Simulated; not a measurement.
# Angle-resolved view of monolayer ZrHCl, part 3 of 4

How far below the vacuum do the levels of monolayer ZrHCl lie, and where along the normal do they sit?

DFT, LDA, plane-wave PAW, default files, scalar-relativistic.

So far. Step 2 (The crystal that the slab is cut from): At the Fermi level the DOS is 1.61 states/eV a cell, and on the broadened curves Zr 4d holds 89 % of the total there.

### Step 4. Bands by layer (continued)

Sums over each group's atoms; left-over states aren't shared out by site. Site centres, by row:

```csv
group,element,shell,occupied states,centre of occupied part (eV),centre up to the window's top (eV)
layer 1,Cl,3s,1.841,-16.96,-16.54
layer 1,Cl,3p,5.249,-5.936,-5.517
layer 2,Zr,5s,0.5083,-8.744,-7.797
layer 2,Zr,4p,5.85,-27.55,-27.55
layer 2,Zr,4d,3.179,-3.937,-1.292
layer 3,H,1s,1.116,-7.092,-6.648
middle,H,1s,1.116,-7.092,-6.648
other layers,Zr,5s,0.5083,-8.744,-7.797
other layers,Zr,4p,5.85,-27.55,-27.55
other layers,Zr,4d,3.179,-3.937,-1.292
other layers,Cl,3s,1.841,-16.96,-16.54
other layers,Cl,3p,5.249,-5.936,-5.517
```

Window up to 2.4 eV. Shell moments, by row:

```csv
element,shell,occupied states an atom,centre of occupied part (eV),rms width of occupied part (eV),centre up to the window's top (eV),rms width up to the window's top (eV)
Cl,3s,1.841,-16.96,2.397,-16.54,3.677
Cl,3p,5.249,-5.936,2.158,-5.517,2.712
Zr,5s,0.5083,-8.744,6.308,-7.797,6.742
Zr,4p,5.85,-27.55,0.2159,-27.55,0.2159
Zr,5p*,0.2602,-5.853,4.856,-2.488,5.221
Zr,4d,3.179,-3.937,4.126,-1.292,4.018
H,1s,1.116,-7.092,4.761,-6.648,5.038
```

Recipe: projected DOS times atomic cross section and asymmetry factor (linear light, 0° from the polarisation), occupied states only, Fermi edge at 300 K, a Lorentzian width of 0.1 eV growing by 0.05 eV per eV of binding energy, and a resolution of 0.2 eV. Each atom is damped by exp[−depth/(λ cos θ)], θ = 0° from the normal, λ from the universal curve. Curves are cut 10 eV under the photon energy, above any shell that the free atom's threshold puts out of reach, or at the lower edge of the window: 6.7 eV at 21.2 eV, 29.9 eV at 150 eV, 29.9 eV at 1486.7 eV and 29.9 eV at 5950 eV. A star in tables and legends marks shells that hold the states left over by the projection (0.7 % of the filled ones), a stand-in for orbitals that the files don't project on. Matrix elements of the solid and inelastic losses aren't modelled, nor non-dipole terms, which matter above 3 keV.

How the area divides among the shells (%):

```csv
shell,21.2 eV,150 eV,1486.7 eV,5950 eV
Cl 3s,0.0,18.8,14.0,18.5
Cl 3p,54.4,52.2,8.9,2.5
Zr 5s,0.0,0.6,0.7,1.7
Zr 4p,0.0,19.1,68.2,75.2
Zr 4d,38.9,8.6,8.0,2.0
H 1s,6.6,0.7,0.0,0.0
```

Cross sections used, in Mb an electron:

```csv
shell,21.2 eV,150 eV,1486.7 eV,5950 eV
Cl 3s,-,0.079,0.0012,4.5e-5
Cl 3p,2.7,0.088,3.8e-4,4.0e-6
Zr 5s,0.033,0.0092,2.2e-4,1.5e-5
Zr 4p,-,0.056,0.0024,8.2e-5
Zr 4d,5.5,0.047,5.6e-4,4.9e-6
H 1s,1.9,0.0055,3.0e-6,2.7e-8
```

Regions along c: top from 11.9 to 18.0 Å, middle from 9.7 to 11.8 Å.

States with weight above 0.08 nearest the zero at K of the zone, within the window kept, -8.0 to 2.7 eV (levels that the program groups as degenerate share a row):

```csv
E (eV),"weight, total","weight, top","weight, middle"
-6.85,1.00,0.48,0.03
-6.79,1.00,0.49,0.02
-6.77,2.00,0.69,0.59
-6.15,2.00,0.90,0.18
-5.23,2.00,0.61,0.75
-1.92,1.00,0.19,0.57
0.23,1.00,0.40,0.15
0.67,1.00,0.38,0.21
2.19,2.00,0.74,0.47
2.37,1.00,0.34,0.28
```

States with weight above 0.08 nearest the zero at Γ of the zone, within the window kept, -8.0 to 2.7 eV (levels that the program groups as degenerate share a row):

```csv
E (eV),"weight, total","weight, top","weight, middle"
-7.41,1.00,0.39,0.19
-5.47,1.00,0.37,0.26
-4.64,2.00,0.98,0.04
-4.61,2.00,0.98,0.03
-4.06,1.00,0.29,0.38
-0.87,1.00,0.36,0.24
0.08,2.00,0.67,0.56
0.49,2.00,0.76,0.37
2.16,2.00,0.69,0.52
2.31,2.00,0.66,0.60
```

States with weight above 0.08 nearest the zero at M of the zone, within the window kept, -8.0 to 2.7 eV (levels that the program groups as degenerate share a row):

```csv
E (eV),"weight, total","weight, top","weight, middle"
-6.48,1.00,0.36,0.26
-5.37,1.00,0.25,0.48
-5.21,1.00,0.48,0.03
-5.20,1.00,0.32,0.34
-5.17,1.00,0.49,0.02
-1.76,1.00,0.28,0.40
-0.92,1.00,0.39,0.18
1.01,1.00,0.23,0.51
2.28,1.00,0.36,0.25
2.65,1.00,0.33,0.30
```

The largest force component on a free atom is 0.088 eV/Å. The relaxation held a dispersion term that this run leaves out, so the two needn't agree; the term doesn't enter the levels. At the Fermi level the DOS is 1.81 states/eV a cell, and on the broadened curves Zr 4d holds 91 % of the total there.

### Step 5. Core holes

System of this step: ZrHCl. The cell holds 24 atoms: 8 Cl, 8 Zr and 8 H. Cell: a = 6.718 Å, b = 6.718 Å, c = 21.514 Å, α = 90.0°, β = 90.0°, γ = 120.0°. It derives from ZrHCl. How the cell was made: sheets cut from a layered crystal; 1 sheet. Regions: L1, 4 atoms (4 Cl); L2, 4 atoms (4 Zr); L3, 4 atoms (4 H); mid, 4 atoms (4 H); rest, 8 atoms (4 Zr and 4 Cl). Vacuum lies along c.

One site of each element is chosen, so the run gives levels and no shifts between sites. Each chosen atom gets a core hole in a self-consistent pass of its own, in a cell repeated 2×2×1 to part the hole from its images.

The input, input.yaml:

```yaml
crystal:
  lattice:
    - [6.7183774822, 6.0e-10, 0.0]
    - [-3.3591887416, 5.8182855715, 0.0]
    - [0.0, 0.0, 21.5140140934]
  atoms:
    - { symbol: Cl, position: [0.3333333333, 0.1666666667, 0.6450477506] }
    - { symbol: Cl, position: [0.3333333333, 0.6666666667, 0.6450477506] }
    - { symbol: Cl, position: [0.8333333333, 0.1666666667, 0.6450477506] }
    - { symbol: Cl, position: [0.8333333333, 0.6666666667, 0.6450477506] }
    - { symbol: Zr, position: [0.1666666667, 0.3333333333, 0.566504722] }
    - { symbol: Zr, position: [0.1666666667, 0.8333333333, 0.566504722] }
    - { symbol: Zr, position: [0.6666666667, 0.3333333333, 0.566504722] }
    - { symbol: Zr, position: [0.6666666667, 0.8333333333, 0.566504722] }
    - { symbol: H, position: [0.3333333333, 0.1666666667, 0.5262834712] }
    - { symbol: H, position: [0.3333333333, 0.6666666667, 0.5262834712] }
    - { symbol: H, position: [0.8333333333, 0.1666666667, 0.5262834712] }
    - { symbol: H, position: [0.8333333333, 0.6666666667, 0.5262834712] }
    - { symbol: H, position: [0.1666666667, 0.3333333333, 0.4737165288] }
    - { symbol: H, position: [0.1666666667, 0.8333333333, 0.4737165288] }
    - { symbol: H, position: [0.6666666667, 0.3333333333, 0.4737165288] }
    - { symbol: H, position: [0.6666666667, 0.8333333333, 0.4737165288] }
    - { symbol: Zr, position: [0.3333333333, 0.1666666667, 0.433495278] }
    - { symbol: Zr, position: [0.3333333333, 0.6666666667, 0.433495278] }
    - { symbol: Zr, position: [0.8333333333, 0.1666666667, 0.433495278] }
    - { symbol: Zr, position: [0.8333333333, 0.6666666667, 0.433495278] }
    - { symbol: Cl, position: [0.1666666667, 0.3333333333, 0.3549522494] }
    - { symbol: Cl, position: [0.1666666667, 0.8333333333, 0.3549522494] }
    - { symbol: Cl, position: [0.6666666667, 0.3333333333, 0.3549522494] }
    - { symbol: Cl, position: [0.6666666667, 0.8333333333, 0.3549522494] }
kpoints:
  mp_grid: { grid: [6, 6, 1] }
scf:
  occupations: { method: fermi_dirac, width: 0.05 }
  n_extra_bands: 8
hamiltonian:
  xc: lda
  pseudopotentials: { kind: paw }
output:
  forces: true
  write_potential: true
  volumetric_format: []
  core_levels:
    shells: { Zr: "3d", Cl: "2p" }
    counted_from: fermi_level
    add_spin: false
```

On the command line:

```sh
$ dft run input.yaml --threads 2 --pin off --max-ram 4096MiB --backend cpu --events-out ev --progress --plain --runs-dir out
```

Numbers of over 12 decimals in the logs are rounded to 6 here.

What it wrote:

```text
[...]
Crystal: 24 atoms, lattice volume = 840.971 Å³
Basis set: ecut = 420 eV, 16451 PW (Γ)
Bands: 88, of which v1, the nominal top of the filled ones, is band 80 counted from 1 (79 counted from 0)
Symmetry: 48 space group operations
[...]
k-points: 7 of 36
[...]
SCF iter   1: F=—  HF=-41124.637389 eV  |F-HF|=—  |Δ(HF+E_count)|=         —  Δρ=7.39e-3  dr2=6.13e-1  ethr=1.77e-3  ⟨swp⟩=9.0  Hψ=2955  notcnv=0
[...]
SCF iter   7: F=-41124.461293 eV  HF=-41124.461292 eV  |F-HF|=1.35e-8  |Δ(HF+E_count)|=   1.37e-6  Δρ=3.07e-6  dr2=6.45e-8  ethr=6.25e-11  ⟨swp⟩=12.3  Hψ=6043  notcnv=0
SCF 1 converged in 7 iterations: F = -41124.461293 eV  dr2 = 6.45e-8
[...]
── core hole 1/2: 2p of Cl 0 ──
── 2p of Cl 0: 200.136 eV over the cell without the hole, in 10 iterations ──
── core hole 2/2: 3d of Zr 4 ──
── 3d of Zr 4: 178.834 eV over the cell without the hole, in 10 iterations ──
SCF converged after 7 iterations
Free energy (F): -41124.461293 eV
[...]
Internal energy: -41124.399145 eV  (E = F + TS)
E sigma→0 (E₀):  -41124.430219 eV
Entropy (-TS):   -0.062147 eV (-2.589 meV/atom)
Fermi energy:    2.314094 eV
[...]
--- Forces (eV/Å), atoms counted from 1 ---
  atom   1  Cl    -0.00000000     0.00000000     0.08828024
  atom   2  Cl    -0.00000000     0.00000000     0.08828024
  atom   3  Cl    -0.00000000     0.00000000     0.08828024
  atom   4  Cl    -0.00000000     0.00000000     0.08828024
  atom   5  Zr    -0.00000000     0.00000000     0.07783121
  atom   6  Zr    -0.00000000     0.00000000     0.07783121
  atom   7  Zr    -0.00000000     0.00000000     0.07783121
  atom   8  Zr    -0.00000000     0.00000000     0.07783121
  atom   9  H      0.00000000     0.00000000    -0.00868894
  atom  10  H      0.00000000     0.00000000    -0.00868894
  atom  11  H      0.00000000     0.00000000    -0.00868894
  atom  12  H      0.00000000     0.00000000    -0.00868894
  atom  13  H     -0.00000000    -0.00000000     0.00868894
  atom  14  H     -0.00000000    -0.00000000     0.00868894
  atom  15  H     -0.00000000    -0.00000000     0.00868894
  atom  16  H     -0.00000000    -0.00000000     0.00868894
  atom  17  Zr     0.00000000    -0.00000000    -0.07783121
  atom  18  Zr    -0.00000000    -0.00000000    -0.07783121
  atom  19  Zr     0.00000000    -0.00000000    -0.07783121
  atom  20  Zr     0.00000000    -0.00000000    -0.07783121
  atom  21  Cl     0.00000000    -0.00000000    -0.08828024
  atom  22  Cl     0.00000000    -0.00000000    -0.08828024
  atom  23  Cl     0.00000000    -0.00000000    -0.08828024
  atom  24  Cl     0.00000000    -0.00000000    -0.08828024
  max |Σ_I F_I| component: 9.71e-17 eV/Å
--- Band table (eV; the first three rows and the last of 7) ---
  k-point 0: bands = [... 76 lower, 1.3912, 1.3912, 1.4485, 2.3969, 2.3969, 2.8039, 2.8039, 3.3235, ... 4 higher]
  k-point 1: bands = [... 76 lower, 1.4515, 1.5187, 1.5187, 2.1339, 2.4404, 2.6778, 2.9322, 3.1488, ... 4 higher]
  k-point 2: bands = [... 76 lower, 1.3424, 1.6612, 1.8069, 1.8069, 2.6089, 2.6590, 2.8886, 2.8886, ... 4 higher]
  k-point 6: bands = [... 76 lower, 1.5461, 1.5461, 1.5461, 2.4288, 2.4288, 2.4288, 2.5456, 2.9826, ... 4 higher]
--- Core levels from the Fermi level (as output.core_levels.counted_from types it; a hole's nearest image at 6.7 Å) ---
  the holes have no spin, as output.core_levels.add_spin types it
  atom         alike  shell      binding/eV   shift/eV difference/eV images/eV   SCF
  Cl 0             8     2p         200.136     +0.000       200.136         –    10
  Zr 4             8     3d         178.834     +0.000       178.834         –    10
  the dataset of Cl with a 2p hole: scattering error 0.000 eV (0.001 eV in the local channel); free atom: scalar-relativistic, large and small components
  the two lines of Cl's 2p: 2p1/2 +1.086 eV and 2p3/2 -0.543 eV off its levels, 1 : 2 in strength
  the dataset of Zr with a 3d hole: scattering error 0.000 eV; free atom: scalar-relativistic, large and small components
  the two lines of Zr's 3d: 3d3/2 +1.430 eV and 3d5/2 -0.953 eV off its levels, 2 : 3 in strength
```

It took 95 s on 2 threads of Arm Neoverse V2, shared host; peak memory 1.4 GiB.

Numbers from this step:

```yaml
free_energy: -41124.4613 eV
energy_at_zero_smearing: -41124.4302 eV
smearing_term_ts: 0.06215 eV
symmetry_operations: 48
```

Each level is the free energy with the hole less that without it. The electron goes to the Fermi level, so the difference is a binding energy from E_F. The hole's nearest image is 6.7 Å away, and the holes carry no spin, so absolute levels are rough.

```csv
atom,region,shell,level (eV),shift (eV),j lines (eV),doubts
Cl1,layer 1,2p,200.14,-,201.22 / 199.59,-
Zr5,layer 2,3d,178.83,-,180.26 / 177.88,-
```

Levels of p, d and f shells are means over their two j lines, weighted by degeneracy; the splitting comes from the atom's own solve. 

### Step 6. Maps in the surface zone

System of this step: ZrHCl. The cell holds 6 atoms: 2 Cl, 2 Zr and 2 H. Cell: a = 3.359 Å, b = 3.359 Å, c = 21.514 Å, α = 90.0°, β = 90.0°, γ = 120.0°. It derives from ZrHCl. How the cell was made: sheets cut from a layered crystal; 1 sheet. Regions: L1, 1 atom (1 Cl); L2, 1 atom (1 Zr); L3, 1 atom (1 H); mid, 1 atom (1 H); rest, 2 atoms (1 Zr and 1 Cl). Vacuum lies along c.

Analysers record intensity over the zone at fixed energy, so the same weights are taken on a square grid of wave vectors.

The input, input.yaml:

```yaml
crystal:
  lattice:
    - [3.3591887411, 3.0e-10, 0.0]
    - [-1.6795943708, 2.9091427858, 0.0]
    - [0.0, 0.0, 21.5140140934]
  atoms:
    - { symbol: Cl, position: [0.6666666667, 0.3333333333, 0.6450477506] }
    - { symbol: Zr, position: [0.3333333333, 0.6666666667, 0.566504722] }
    - { symbol: H, position: [0.6666666667, 0.3333333333, 0.5262834712] }
    - { symbol: H, position: [0.3333333333, 0.6666666667, 0.4737165288] }
    - { symbol: Zr, position: [0.6666666667, 0.3333333333, 0.433495278] }
    - { symbol: Cl, position: [0.3333333333, 0.6666666667, 0.3549522494] }
kpoints:
  mp_grid: { grid: [12, 12, 1] }
scf:
  occupations: { method: fermi_dirac, width: 0.05 }
  n_extra_bands: 8
hamiltonian:
  xc: lda
  pseudopotentials: { kind: paw }
output:
  forces: true
  write_potential: true
  volumetric_format: []
  eigenstates:
    kpoints:
      - [0.2841284, -0.2620272, 0.0]
      - [0.3557156, -0.2978208, 0.0]
      - [0.4273027, -0.3336143, 0.0]
      - [0.4988899, -0.3694079, 0.0]
      - [-0.4295229, -0.4052015, 0.0]
      - [-0.3579358, -0.4409951, 0.0]
      # [... 114 more points ...]
      - [-0.0715872, 0.0357936, 0.0]
      - [0.0, 0.0, 0.0]
    e_range: [-3.0, 1.5]
    unfold:
      supercell_matrix: [[1, 0, 0], [0, 1, 0], [0, 0, 1]]
      layers:
        axis: 3
        edges: [0.162685, 0.448145, 0.452319, 0.547681, 0.551855, 0.837315]
```

What it wrote:

```text
[...]
Crystal: 6 atoms, lattice volume = 210.243 Å³
Basis set: ecut = 420 eV, 4151 PW (Γ)
Bands: 28, of which v1, the nominal top of the filled ones, is band 20 counted from 1 (19 counted from 0)
Symmetry: 12 space group operations
[...]
k-points: 19 of 144
[...]
SCF iter   1: F=—  HF=-10281.156629 eV  |F-HF|=—  |Δ(HF+E_count)|=         —  Δρ=7.38e-3  dr2=1.51e-1  ethr=1.77e-3  ⟨swp⟩=7.6  Hψ=2746  notcnv=0  defer=6
[...]
SCF iter   7: F=-10281.115323 eV  HF=-10281.115323 eV  |F-HF|=1.01e-8  |Δ(HF+E_count)|=   5.13e-7  Δρ=2.98e-6  dr2=1.20e-8  ethr=2.50e-10  ⟨swp⟩=18.2  Hψ=4518  notcnv=0
SCF 1 converged in 7 iterations: F = -10281.115323 eV  dr2 = 1.20e-8
[...]
SCF converged after 7 iterations
Free energy (F): -10281.115323 eV
[...]
Internal energy: -10281.099787 eV  (E = F + TS)
E sigma→0 (E₀):  -10281.107555 eV
Entropy (-TS):   -0.015537 eV (-2.589 meV/atom)
Fermi energy:    2.314081 eV
[...]
--- Forces (eV/Å), atoms counted from 1 ---
  atom   1  Cl    -0.00000000     0.00000000     0.08825683
  atom   2  Zr    -0.00000000     0.00000000     0.07780193
  atom   3  H     -0.00000000     0.00000000    -0.00870105
  atom   4  H      0.00000000    -0.00000000     0.00870105
  atom   5  Zr     0.00000000    -0.00000000    -0.07780193
  atom   6  Cl     0.00000000    -0.00000000    -0.08825683
  max |Σ_I F_I| component: 1.27e-17 eV/Å
--- Band table (eV; the first three rows and the last of 19) ---
  k-point 0: bands = [... 16 lower, -2.2935, -1.7493, 1.4485, 2.3969, 2.3969, 2.8038, 2.8038, 4.4766, ... 4 higher]
  k-point 1: bands = [... 16 lower, -2.3318, -1.7935, 1.4515, 2.1339, 2.4404, 2.6777, 2.9322, 4.3672, ... 4 higher]
  k-point 2: bands = [... 16 lower, -2.4401, -1.9463, 1.3119, 1.6612, 2.6089, 2.6590, 3.3061, 4.2566, ... 4 higher]
  k-point 18: bands = [... 16 lower, -2.9138, -2.9138, 0.3957, 2.5456, 2.9825, 4.5027, 4.5027, 4.6818, ... 4 higher]
```

Elapsed: 17 s, on 2 threads; peak memory 0.61 GiB; 34 s of CPU time.

This step gave:

- free energy: -10281.1153 eV
- energy at zero smearing: -10281.1076 eV
- smearing term TS: 0.01554 eV
- symmetry operations: 12

A(k, E = +0.00 eV), top over kx and ky. Zero: Fermi level; centre [0, 0, 0]; axes [1, 0, 0], [0, 1, 0].

Ten even steps from '_' (0.04 eV⁻¹) to '@' (1.28 eV⁻¹):
```
__________..::..__________..::..__________
..______--++**::__________::**++--______..
++::....**::--::__________::--::**....::++
..______::****..__________..****::______..
__________......__________......__________
______________..__________..______________
______________..--..__..--..______________
______________..++++..++++..______________
....____________==**==**==____________....
****--______..::--##@@##--::..______--****
--::**....::++++##@@@@@@##++++::....**::--
****--______..::--##@@##--::..______--****
....____________==**==**==____________....
______________..++++..++++..______________
______________..--..__..--..______________
______________..__________..______________
__________......__________......__________
..______::****..__________..****::______..
++::....**::--::__________::--::**....::++
..______--++**::__________::**++--______..
__________..::..__________..::..__________
```
Columns: kx (Å⁻¹) from -1.34 to 1.34; rows upwards: ky (Å⁻¹) from -1.34 to 1.34.

(Part 3 of 4 ends here.)

[Logs are printed without paths, hosts, clocks, repeated set-up lines and the standing remarks that a program may print on its own settings, such as how far it seeks lower states.]

[Hosts, paths, dates, database ids (printed as entryN), source tags and the programs' standing remarks are cut or masked in the printed files.]

[Maps of the electrostatic potential energy from the program leave out the sawtooth potential of an applied field or a dipole correction, so their vacuum need not be flat; work functions include it.]
